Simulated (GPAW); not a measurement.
# A GW chain in GPAW: SbSI (Pnma)

Wanted: ground state, empty states, screening and self-energy for SbSI (Pnma).

Method: LDA and many-body steps on it, plane waves, in GPAW 26.7.0.

Report form: the programs' logs are mostly left out.

The database entry behind the starting cell differs from later determinations by our own check (chain axis about 1.5 % long), so it need not match the best structure at ambient conditions.

## 1. The starting structure

It takes space group Pnma (No. 62, orthorhombic). The conventional cell has a = 8.490 Å, b = 4.160 Å, c = 10.100 Å, α = 90.00°, β = 90.00°, γ = 90.00°. Nearest to Sb lie 3 S at 2.50 to 2.86 Å and 2 I at 3.08 Å. Nearest to S lie 3 Sb at 2.50 to 2.86 Å. I has 2 Sb at 3.08 Å nearest. Farther neighbours and most contacts between anions are not listed.

The cell and positions come from the Crystallography Open Database and are kept as given unless a step says otherwise. Spin-orbit coupling is left out unless a step names it.

## 2. Ground state

This step: GPAW 26.7.0; DFT, LDA, plane waves, PAW.

The ground-state density comes first.

run.py

```python
import json
import numpy as np
from gpaw.mpi import world
from ase import Atoms
from gpaw import GPAW, PW, FermiDirac

atoms = Atoms(['Sb', 'Sb', 'Sb', 'Sb', 'S', 'S', 'S', 'S', 'I', 'I', 'I', 'I'],
    cell=[[8.4900000000, 0.0000000000, 0.0000000000],
      [0.0000000000, 4.1600000000, 0.0000000000],
      [0.0000000000, 0.0000000000, 10.1000000000]],
    scaled_positions=[[0.1180000000, 0.2500000000, 0.8700000000],
      [0.8820000000, 0.7500000000, 0.1300000000],
      [0.6180000000, 0.2500000000, 0.6300000000],
      [0.3820000000, 0.7500000000, 0.3700000000],
      [0.8350000000, 0.2500000000, 0.9400000000],
      [0.1650000000, 0.7500000000, 0.0600000000],
      [0.3350000000, 0.2500000000, 0.5600000000],
      [0.6650000000, 0.7500000000, 0.4400000000],
      [0.5150000000, 0.2500000000, 0.1750000000],
      [0.4850000000, 0.7500000000, 0.8250000000],
      [0.0150000000, 0.2500000000, 0.3250000000],
      [0.9850000000, 0.7500000000, 0.6750000000]],
    pbc=(True, True, True))
calc = GPAW(mode=PW(450),
    xc='LDA',
    kpts={'size': (4, 6, 4), 'gamma': True},
    occupations=FermiDirac(0.001),
    nbands=-12,
    convergence={'density': 1e-6, 'bands': -3},
    maxiter=100,
    txt='gs.txt')
atoms.calc = calc
res = {'energy': atoms.get_potential_energy(), 'forces': atoms.get_forces(), 'stress': atoms.get_stress()}
kpts = calc.get_ibz_k_points()
res['kpts'] = kpts
res['eigenvalues'] = [calc.get_eigenvalues(kpt=k) for k in range(len(kpts))]
res['n_electrons'] = calc.get_number_of_electrons()
calc.write('gs.gpw')

if world.rank == 0:
    with open('result.json', 'w') as f:
        json.dump(res, f, default=lambda x: x.tolist())
```

Run with:

```console
> mpirun -n 8 gpaw python run.py
```

Run time: 3.7 min. Hardware: 8 MPI ranks of Arm Neoverse V1, shared host; peak memory 2.6 GiB; 26 min of CPU time.

This step gave:

```
total energy               : -50.2767 eV
gap                        : 1.462 eV
k of the valence top       : 0, 0.5, 0.5
k of the conduction bottom : 0.5, 0, 0.5
least direct gap           : 1.581 eV
pressure                   : -4.456 GPa
```

The gap is indirect, with the least direct gap 0.12 eV higher. The pressure of -4 GPa says that this functional would shrink the cell; it is kept.

## 3. Bands along the symmetry lines

Levels along a band path, at the cheap level, show where the edges lie and whether the meshes to come will hold them.

run.py

```python
import json
import numpy as np
from gpaw.mpi import world
from gpaw import GPAW

path = [[0.000000, 0.000000, 0.000000],
    [0.062500, 0.000000, 0.000000],
    [0.125000, 0.000000, 0.000000],
    [0.187500, 0.000000, 0.000000],
    [0.250000, 0.000000, 0.000000],
    [0.312500, 0.000000, 0.000000],
    [0.375000, 0.000000, 0.000000],
    [0.437500, 0.000000, 0.000000],
    [0.500000, 0.000000, 0.000000],
    [0.500000, 0.062500, 0.000000],
    [0.500000, 0.125000, 0.000000],
    [0.500000, 0.187500, 0.000000],
    [0.500000, 0.250000, 0.000000],
    [0.500000, 0.312500, 0.000000],
    [0.500000, 0.375000, 0.000000],
    [0.500000, 0.437500, 0.000000],
    [0.500000, 0.500000, 0.000000],
    [0.437500, 0.500000, 0.000000],
    [0.375000, 0.500000, 0.000000],
    [0.312500, 0.500000, 0.000000],
    [0.250000, 0.500000, 0.000000],
    [0.187500, 0.500000, 0.000000],
    [0.125000, 0.500000, 0.000000],
    [0.062500, 0.500000, 0.000000],
    [0.000000, 0.500000, 0.000000],
    [0.000000, 0.437500, 0.000000],
    [0.000000, 0.375000, 0.000000],
    [0.000000, 0.312500, 0.000000],
    [0.000000, 0.250000, 0.000000],
    [0.000000, 0.187500, 0.000000],
    [0.000000, 0.125000, 0.000000],
    [0.000000, 0.062500, 0.000000],
    [0.000000, 0.000000, 0.000000],
    [0.000000, 0.000000, 0.062500],
    [0.000000, 0.000000, 0.125000],
    [0.000000, 0.000000, 0.187500],
    [0.000000, 0.000000, 0.250000],
    [0.000000, 0.000000, 0.312500],
    [0.000000, 0.000000, 0.375000],
    [0.000000, 0.000000, 0.437500],
    [0.000000, 0.000000, 0.500000],
    [0.062500, 0.000000, 0.500000],
    [0.125000, 0.000000, 0.500000],
    [0.187500, 0.000000, 0.500000],
    [0.250000, 0.000000, 0.500000],
    [0.312500, 0.000000, 0.500000],
    [0.375000, 0.000000, 0.500000],
    [0.437500, 0.000000, 0.500000],
    [0.500000, 0.000000, 0.500000],
    [0.500000, 0.062500, 0.500000],
    [0.500000, 0.125000, 0.500000],
    [0.500000, 0.187500, 0.500000],
    [0.500000, 0.250000, 0.500000],
    [0.500000, 0.312500, 0.500000],
    [0.500000, 0.375000, 0.500000],
    [0.500000, 0.437500, 0.500000],
    [0.500000, 0.500000, 0.500000],
    [0.437500, 0.500000, 0.500000],
    [0.375000, 0.500000, 0.500000],
    [0.312500, 0.500000, 0.500000],
    [0.250000, 0.500000, 0.500000],
    [0.187500, 0.500000, 0.500000],
    [0.125000, 0.500000, 0.500000],
    [0.062500, 0.500000, 0.500000],
    [0.000000, 0.500000, 0.500000],
    [0.000000, 0.437500, 0.500000],
    [0.000000, 0.375000, 0.500000],
    [0.000000, 0.312500, 0.500000],
    [0.000000, 0.250000, 0.500000],
    [0.000000, 0.187500, 0.500000],
    [0.000000, 0.125000, 0.500000],
    [0.000000, 0.062500, 0.500000],
    [0.000000, 0.000000, 0.500000],
    [0.500000, 0.000000, 0.000000],
    [0.500000, 0.000000, 0.062500],
    [0.500000, 0.000000, 0.125000],
    [0.500000, 0.000000, 0.187500],
    [0.500000, 0.000000, 0.250000],
    [0.500000, 0.000000, 0.312500],
    [0.500000, 0.000000, 0.375000],
    [0.500000, 0.000000, 0.437500],
    [0.500000, 0.000000, 0.500000],
    [0.000000, 0.500000, 0.000000],
    [0.000000, 0.500000, 0.062500],
    [0.000000, 0.500000, 0.125000],
    [0.000000, 0.500000, 0.187500],
    [0.000000, 0.500000, 0.250000],
    [0.000000, 0.500000, 0.312500],
    [0.000000, 0.500000, 0.375000],
    [0.000000, 0.500000, 0.437500],
    [0.000000, 0.500000, 0.500000],
    [0.500000, 0.500000, 0.000000],
    [0.500000, 0.500000, 0.062500],
    [0.500000, 0.500000, 0.125000],
    [0.500000, 0.500000, 0.187500],
    [0.500000, 0.500000, 0.250000],
    [0.500000, 0.500000, 0.312500],
    [0.500000, 0.500000, 0.375000],
    [0.500000, 0.500000, 0.437500],
    [0.500000, 0.500000, 0.500000]]
calc = GPAW('gs.gpw').fixed_density(kpts=path,
    symmetry='off',
    nbands=66,
    convergence={'bands': 62},
    txt='bands.txt')
res = {}
kpts = calc.get_ibz_k_points()
res['kpts'] = kpts
res['eigenvalues'] = [calc.get_eigenvalues(kpt=k) for k in range(len(kpts))]
res['n_electrons'] = calc.get_number_of_electrons()

if world.rank == 0:
    with open('result.json', 'w') as f:
        json.dump(res, f, default=lambda x: x.tolist())
```

Run with:

```console
> mpirun -n 8 gpaw python run.py
```

Run time: 6.5 min. Hardware: 8 MPI ranks; peak memory 3.4 GiB.

Numbers from this step:

```
gap                        : 1.461 eV
k of the valence top       : 0, 0.5, 0.5
k of the conduction bottom : 0.4375, 0, 0.5
least direct gap           : 1.604 eV
```

The gap is 1.461 eV, −0.001 eV from the run before at this level.

The electronic bands at the labelled points (eV, zero at the top of the highest filled band):

```
    point  band 53  band 54  band 55  band 56  band 57  band 58  band 59  band 60
        Γ    -0.69    -0.53    -0.39    -0.14     1.82     1.91     1.93     2.38
  halfway    -0.65    -0.64    -0.12    -0.11     1.81     1.91     2.02     2.34
        X    -0.53    -0.53    -0.03    -0.03     1.93     1.93     2.25     2.25
  halfway    -0.47    -0.47    -0.42    -0.42     1.77     1.77     2.23     2.23
        S    -0.73    -0.73    -0.73    -0.73     2.65     2.65     2.65     2.65
  halfway    -0.92    -0.92    -0.75    -0.75     2.54     2.54     2.80     2.80
        Y    -0.73    -0.73    -0.70    -0.70     2.25     2.25     2.98     2.98
  halfway    -0.25    -0.21    -0.16    -0.15     2.09     2.19     2.40     2.46
        Γ    -0.69    -0.53    -0.39    -0.14     1.82     1.91     1.93     2.38
  halfway    -0.66    -0.38    -0.18    -0.17     1.67     1.86     1.94     2.29
        Z    -0.40    -0.40    -0.06    -0.06     1.60     1.60     2.06     2.06
  halfway    -0.34    -0.34    -0.11    -0.11     1.49     1.49     2.07     2.07
        U    -0.27    -0.27    -0.19    -0.19     1.46     1.46     2.08     2.08
  halfway    -0.37    -0.37    -0.35    -0.35     2.18     2.18     2.66     2.66
        R    -0.43    -0.43    -0.43    -0.43     2.29     2.29     2.29     2.29
  halfway    -0.63    -0.63    -0.15    -0.15     2.09     2.09     2.30     2.30
        T    -0.67    -0.67     0.00     0.00     2.09     2.09     2.19     2.19
  halfway    -0.69    -0.69    -0.51    -0.51     2.11     2.11     2.50     2.50
        Z    -0.40    -0.40    -0.06    -0.06     1.60     1.60     2.06     2.06
jump to X    -0.53    -0.53    -0.03    -0.03     1.93     1.93     2.25     2.25
  halfway    -0.46    -0.46    -0.09    -0.09     1.68     1.68     2.16     2.16
        U    -0.27    -0.27    -0.19    -0.19     1.46     1.46     2.08     2.08
jump to Y    -0.73    -0.73    -0.70    -0.70     2.25     2.25     2.98     2.98
  halfway    -0.86    -0.86    -0.24    -0.24     2.14     2.14     2.58     2.58
        T    -0.67    -0.67     0.00     0.00     2.09     2.09     2.19     2.19
jump to S    -0.73    -0.73    -0.73    -0.73     2.65     2.65     2.65     2.65
```

## 4. Empty states on the mesh, 2×4×2 mesh, 434 bands

The sums over transitions need many empty states on a uniform mesh; this step solves for them.

run.py

```python
import json
import numpy as np
from gpaw.mpi import world
from gpaw import GPAW

calc = GPAW('gs.gpw').fixed_density(kpts={'size': (2, 4, 2), 'gamma': True},
    nbands=506,
    convergence={'bands': 434},
    update_fermi_level=True,
    txt='nscf.txt')
calc.write('full.gpw', mode='all')
res = {}
kpts = calc.get_ibz_k_points()
res['kpts'] = kpts
res['eigenvalues'] = [calc.get_eigenvalues(kpt=k) for k in range(len(kpts))]
res['n_electrons'] = calc.get_number_of_electrons()

if world.rank == 0:
    with open('result.json', 'w') as f:
        json.dump(res, f, default=lambda x: x.tolist())
```

Run with:

```console
> mpirun -n 8 gpaw python run.py
```

It took 13 min on 8 MPI ranks; peak memory 3.7 GiB; 1.5 h of CPU time.

Numbers from this step:

```yaml
gap: 1.462 eV
k_of_the_valence_top: 0, 0.5, 0.5
k_of_the_conduction_bottom: 0.5, 0, 0.5
least_direct_gap: 1.650 eV
k_points_computed: 12
lowest_point_of_the_top_converged_band_above_the_valence_top: 53.7329 eV
```

On this mesh the gap is 1.462 eV.

## 5. Screening and self-energy, 2×4×2 mesh, 424 bands, screening to 65 eV

G0W0 replaces the xc potential by the self-energy, built once from these orbitals. Only a window of levels is corrected, while the sums run over the empty bands that the input names.

This step: G0W0 on LDA, plane waves, PAW.

run.py

```python
import json
import numpy as np
from gpaw.mpi import world
from gpaw.response.g0w0 import G0W0

gw = G0W0('full.gpw',
    filename='gw',
    kpts=[0, 5, 7],
    bands=(54, 58),
    ecut=65,
    nbands=424,
    integrate_gamma='WS',
    ppa=True)
gw.calculate()
res = {mode: {k: v for k, v in r.items() if k != 'sigma_eskwn'}
       for mode, r in gw.all_results.items()}

if world.rank == 0:
    with open('result.json', 'w') as f:
        json.dump(res, f, default=lambda x: x.tolist())
```

Run with:

```console
> mpirun -n 8 gpaw python run.py
```

The job ended after 18 min (8 MPI ranks; peak memory 7.2 GiB).

Numbers from this step:

```
G0W0 gap on the points computed              : 2.082 eV
least direct G0W0 gap on the computed points : 2.355 eV
Z at the valence top                         : 0.7793
Z at the conduction bottom                   : 0.7941
starting gap on the mesh                     : 1.462 eV
k of the valence top                         : 0, 0.5, 0.5
k of the conduction bottom                   : 0.5, 0, 0.5
```

The gap on the mesh goes from 1.46 eV to 2.08 eV, a correction of +0.62 eV.

Limits: finite bands, cutoff and mesh; no spin-orbit coupling; coarse k mesh. v1 is the top filled band, c1 the lowest empty one. Levels before and after the correction, in eV, zero at the valence-band top of each column:

```
           conduction bottom  valence top
Kohn-Sham               1.46         0.00
     G0W0               2.08         0.00
```

```
                       level  energy (eV)
Kohn-Sham  (0 0.5 0.5) v2-v1        0.000
Kohn-Sham  (0 0.5 0.5) c1-c2        2.089
Kohn-Sham  (0.5 0 0.5) v2-v1       -0.188
Kohn-Sham  (0.5 0 0.5) c1-c2        1.462
     G0W0  (0 0.5 0.5) v2-v1        0.000
     G0W0  (0 0.5 0.5) c1-c2        2.631
     G0W0  (0.5 0 0.5) v2-v1       -0.273
     G0W0  (0.5 0 0.5) c1-c2        2.082
```

## 6. Where the time went

Times are wall times on 8 MPI ranks of Arm Neoverse V1, shared host, good to a factor of about two.

```
                          step     time  share  memory (GiB)
                  ground state  3.7 min    9 %           2.6
bands along the symmetry lines  6.5 min   16 %           3.4
      empty states on the mesh   13 min   32 %           3.7
     screening and self-energy   18 min   43 %           7.2
```

## 7. Results

```
LDA gap              : 1.46 eV, indirect
G0W0 gap on the mesh : 2.08 eV
GW settings          : 2×4×2 mesh, 424 bands, screening to 65 eV, Godby-Needs plasmon pole
known limits         : not at the basis limit; no spin-orbit coupling; coarse k mesh
```

What this shows: G0W0 moves the gap on the mesh from 1.46 eV to 2.08 eV (+0.62 eV), with Z of 0.78 and 0.79 at the edges. Only 3 of the mesh's irreducible points were corrected, so a valley elsewhere could overtake. Bands and cutoff are finite, so the gap is not at the basis limit. The miss can reach some tenths of an eV and take either sign; the mesh is an error of its own. These stock PAW sets were not made for GW; the filled d or f shell of I lies in the frozen core, which bears on start and correction. In the G0W0 run levels were corrected at 3 k points alone, so a gap called «on the mesh» is the least over those, and an edge elsewhere would be missed. The 2×4×2 mesh is coarse for this cell, which bears on the long-range parts of exchange and screening. The many-body steps are scalar-relativistic: spin-orbit coupling is not in them.

[Paths, hosts, dates, memory and timing lines, banners, echoed tables and standing remarks are left out of the program output.]

[Logs are printed without paths, hosts, clocks, repeated set-up lines and the standing remarks that a program may print on its own settings, such as how far it seeks lower states.]

[Runs of the session that timed out or met a known fault of the program may be left out.]

[Hosts, paths, dates, database ids (printed as entryN), source tags and the programs' standing remarks are cut or masked in the printed files.]
